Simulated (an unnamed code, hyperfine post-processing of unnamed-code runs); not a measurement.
# Hyperfine shifts in LiFePO4 from spin-polarised DFT, part 2 of 2

Aim: the shifts that the unpaired electrons of Fe give to the NMR lines of 7Li, 31P and 17O in LiFePO4 at 298 K.

DFT, PBEsol+U, plane-wave PAW, default files, collinear spin, scalar-relativistic.

So far. Step 2 (All moments parallel): Spin density in the bc plane of the conventional cell at fractional x = 0.045, with atoms of Fe and P and Li within 0.2 Å of it.

**3. Spin flips**

Above the ordering point the moments are not free: their couplings set the Weiss constant, which scales every shift. Reversing one ion measures these couplings, and shows at once how much of each shift that ion sends.

The input, input.yaml:

```yaml
crystal:
  lattice:
    - [2.571368, -4.468232, 0.0]
    - [2.571368, 4.468232, 0.0]
    - [-0.651816, 0.0, 8.177387]
  atoms:
    - { symbol: Fe, position: [0.6153529866, 0.2950260908, 0.8056016962], spin: -3.3 }
    - { symbol: Fe, position: [0.2950260908, 0.6153529866, 0.3056016962], spin: 3.3 }
    - { symbol: P, position: [0.6643898831, 0.2773751462, 0.194537417] }
    - { symbol: P, position: [0.2773751462, 0.6643898831, 0.694537417] }
    - { symbol: O, position: [0.6134020894, 0.5314323379, 0.2566115754] }
    - { symbol: O, position: [0.8898267243, 0.2513783662, 0.315018532] }
    - { symbol: O, position: [0.8158078136, 0.364885161, 0.0296048006] }
    - { symbol: O, position: [0.3695092857, -0.0303870861, 0.1758030769] }
    - { symbol: O, position: [0.5314323379, 0.6134020894, 0.7566115754] }
    - { symbol: O, position: [0.2513783662, 0.8898267243, 0.815018532] }
    - { symbol: O, position: [0.364885161, 0.8158078136, 0.5296048006] }
    - { symbol: O, position: [-0.0303870861, 0.3695092857, 0.6758030769] }
    - { symbol: Li, position: [0.7999136014, 1.0575515998, 0.5142219018] }
    - { symbol: Li, position: [1.0575515998, 0.7999136014, 1.0142219018] }
magnetization:
  spin_polarized: true
kpoints:
  mp_grid: { grid: [6, 6, 3] }
scf:
  lower_state_search: "off"
  occupations: { method: fermi_dirac, width: 0.02 }
hamiltonian:
  xc: pbesol
  hubbard: [{ species: Fe, l: d, u_eff: 4 }]
output:
  efg:
    contact_densities: true
    quadrupole_moments_barn: { O: -0.02558, Li: -0.0401 }
  forces: false
```

Command:

```bash
> dft run input.yaml --threads 4 --pin off --max-ram 8192MiB --backend cpu --events-out ev --progress --plain --runs-dir out
```

Output:

```text
[a pick of lines, long numbers rounded; other set-up, energy and force rows are left out]
[...]
atom   1  Fe V_zz =   +15.847933   η = 0.8851   by run symmetry: allowed
[...]
atom   2  Fe V_zz =   +15.847861   η = 0.8851   by run symmetry: allowed
[...]
atom   3  P  V_zz =    -0.850806   η = 0.4458   by run symmetry: allowed
[...]
atom   4  P  V_zz =    -0.850816   η = 0.4458   by run symmetry: allowed
[...]
atom   5  O  V_zz =    +9.343638   η = 0.2478   by run symmetry: allowed   C_q = -5.7792 MHz
[...]
atom   6  O  V_zz =    +7.959810   η = 0.7495   by run symmetry: allowed   C_q = -4.9233 MHz
[...]
atom   7  O  V_zz =    +8.711067   η = 0.4709   by run symmetry: allowed   C_q = -5.3880 MHz
[...]
atom   8  O  V_zz =    +9.140449   η = 0.4004   by run symmetry: allowed   C_q = -5.6536 MHz
[...]
atom   9  O  V_zz =    +9.343600   η = 0.2478   by run symmetry: allowed   C_q = -5.7792 MHz
[...]
atom  10  O  V_zz =    +7.959774   η = 0.7495   by run symmetry: allowed   C_q = -4.9233 MHz
[...]
atom  11  O  V_zz =    +8.711097   η = 0.4709   by run symmetry: allowed   C_q = -5.3880 MHz
[...]
atom  12  O  V_zz =    +9.140431   η = 0.4004   by run symmetry: allowed   C_q = -5.6536 MHz
[...]
atom  13  Li V_zz =    +0.213412   η = 0.0700   by run symmetry: allowed   C_q = -0.2069 MHz
[...]
atom  14  Li V_zz =    +0.213412   η = 0.0700   by run symmetry: allowed   C_q = -0.2069 MHz
[...]
Occupation matrices written to <dir>
```

Elapsed: 1.8 min, on 4 threads of Arm Neoverse V1, shared host; peak memory 1.4 GiB.

The parallel state has -15274.9693 eV at zero smearing. Each flip reverses one ion with all its periodic images. It gives an energy and, by half the change of the contact field, the share of that set of ions in each shift at 298 K (ppm; atoms of one site can get unlike shares):

```tsv
atom reversed	energy (eV)	change (meV)	Li	P	O(1)	O(2)	O(3)	O(4)
Fe1	-15274.9727	-3.4	-20 / 84	3740 / 8890	200 / 12800	804 / 9230	907 / 14000	272 / 11300
```

In mean-field theory Θ = ΔE (S + 1) / (6 S k_B): Θ = -10 K. Couplings between an ion and its own images are missing, and in this cell images lie no farther than 1.2 times the shortest distance between magnetic ions, so couplings that may matter are lost and this Θ is not relied on. Θ = 0 is used for the shifts.

**4. Other levels of theory**

Spin transfer to the ligands hangs on how far the functional delocalises the open shell, so other levels show how much the fields depend on it.

Contact fields (T) with all moments parallel; times on 4 threads of Arm Neoverse V1, shared host.

```tsv
level	moment (μB)	time	Li	P	O(1)	O(2)	O(3)	O(4)
PBEsol +U Fe 4 eV	8.00	71 s	0.0142	2.80	2.88	2.23	3.31	2.57
LDA +U Fe 5.3 eV	8.00	71 s	0.00709	2.55	2.46	1.85	2.92	2.22
PBEsol +U Fe 3 eV	8.00	65 s	0.0154	2.89	3.12	2.39	3.51	2.76
```

**5. From fields to shifts**

The shift is δ = B · g μB (S + 1) / (3 k_B (T − Θ)) with g = 2; at 298 K and Θ = 0 K one tesla gives 4508 ppm. The anisotropy is a sum over point dipoles on the Fe ions, scaled alike; on atoms bound to Fe, spin in their own p shell adds an anisotropy that this leaves out.

```tsv
site	nucleus	δ_iso (ppm)	with the calculated Θ	reduced anisotropy (ppm)	asymmetry
Li	7Li	64	62	-899	0.72
P	31P	12600	12200	503	0.74
O(1)	17O	13000	12600	4660	0.05
O(2)	17O	10000	9710	4610	0.00
O(3)	17O	14900	14500	4670	0.06
O(4)	17O	11600	11200	4000	0.10
```

The reduced anisotropy is δ_zz − δ_iso, with zz the principal value farthest from δ_iso. The Weiss constant adds its own doubt: exchange couplings from semilocal functionals with a U can miss even their sign, and a Θ lower by 100 K would lower every shift by 25 %.

7Li MAS at 9.4 T (155.6 MHz), 20 kHz, 298 K; contact and dipolar shift alone, no orbital or quadrupolar part; lines under 1.5 % of the strongest are left out. Lines of the NMR spectrum (strongest = 100):

```tsv
position (ppm)	label	intensity
-964.4	Li -8	4.6
-835.8	Li -7	13
-707.2	Li -6	31
-578.7	Li -5	53
-450.1	Li -4	61
-321.5	Li -3	56
-193.0	Li -2	40
-64.4	Li -1	78
64.2	Li centre	96
192.8	Li +1	100
321.3	Li +2	88
449.9	Li +3	75
578.5	Li +4	73
707.1	Li +5	42
835.6	Li +6	17
964.2	Li +7	5.5
```

31P MAS at 9.4 T (162.2 MHz), 20 kHz, 298 K; contact and dipolar shift alone, no orbital or quadrupolar part; lines under 1.5 % of the strongest are left out. Lines of the NMR spectrum (strongest = 100):

```tsv
position (ppm)	label	intensity
12011.2	P -5	1.8
12134.5	P -4	8.2
12257.8	P -3	28
12381.2	P -2	61
12504.5	P -1	100
12627.8	P centre	69
12751.2	P +1	61
12874.5	P +2	54
12997.8	P +3	36
13121.2	P +4	13
13244.5	P +5	3.6
```

**6. Outcome**

```yaml
spin_of_fe: 2.00
weiss_constant_mean_field_rough_not_used: -10 K
7li_contact_shift_at_298_k_theta_0_k: 64 ppm
31p_contact_shift_at_298_k_theta_0_k: 12600 ppm
17o_contact_shift_at_298_k_theta_0_k: 13000, 10000, 14900, 11600 ppm
```

What this shows: At 298 K the Fe moments shift 7Li on Li by 64 ppm, 31P on P by 12600 ppm, 17O on O(1) by 13000 ppm, 17O on O(2) by 10000 ppm, 17O on O(3) by 14900 ppm and 17O on O(4) by 11600 ppm, scaled with a pure Curie law. No measured Weiss constant is at hand, and the one from single flips is too rough to scale with, so the shifts are given for a pure Curie law; each 30 K of Θ would move them by about 10 %. The calculated Θ of -10 K would multiply them by 0.97. Over the levels shown that keep the moment, the field at Li runs from 0.00709 T (LDA +U Fe 5.3 eV) to 0.0154 T (PBEsol +U Fe 3 eV). 2 further runs of this session (trial settings, or flips that did not finish) are not shown. All this holds only well above the ordering temperature and the strongest exchange, neither of which is computed. The orbital (chemical) shift and the pseudocontact shift from g anisotropy are not included. The moment is taken as spin only; Fe in this state can carry an orbital part, which raises the real effective moment. For anions bound to the magnetic ion the point-dipole anisotropy lacks the spin in their own p orbitals, and their lines are broad and relax fast. The dipole sum is for a spherical crystallite; bulk susceptibility, which broadens real lines, and quadrupolar couplings are left out.

[Logs are printed without paths, hosts, clocks, repeated set-up lines and the standing remarks that a program may print on its own settings, such as how far it seeks lower states.]

[Hosts, paths, dates, database ids (printed as entryN), source tags and the programs' standing remarks are cut or masked in the printed files.]
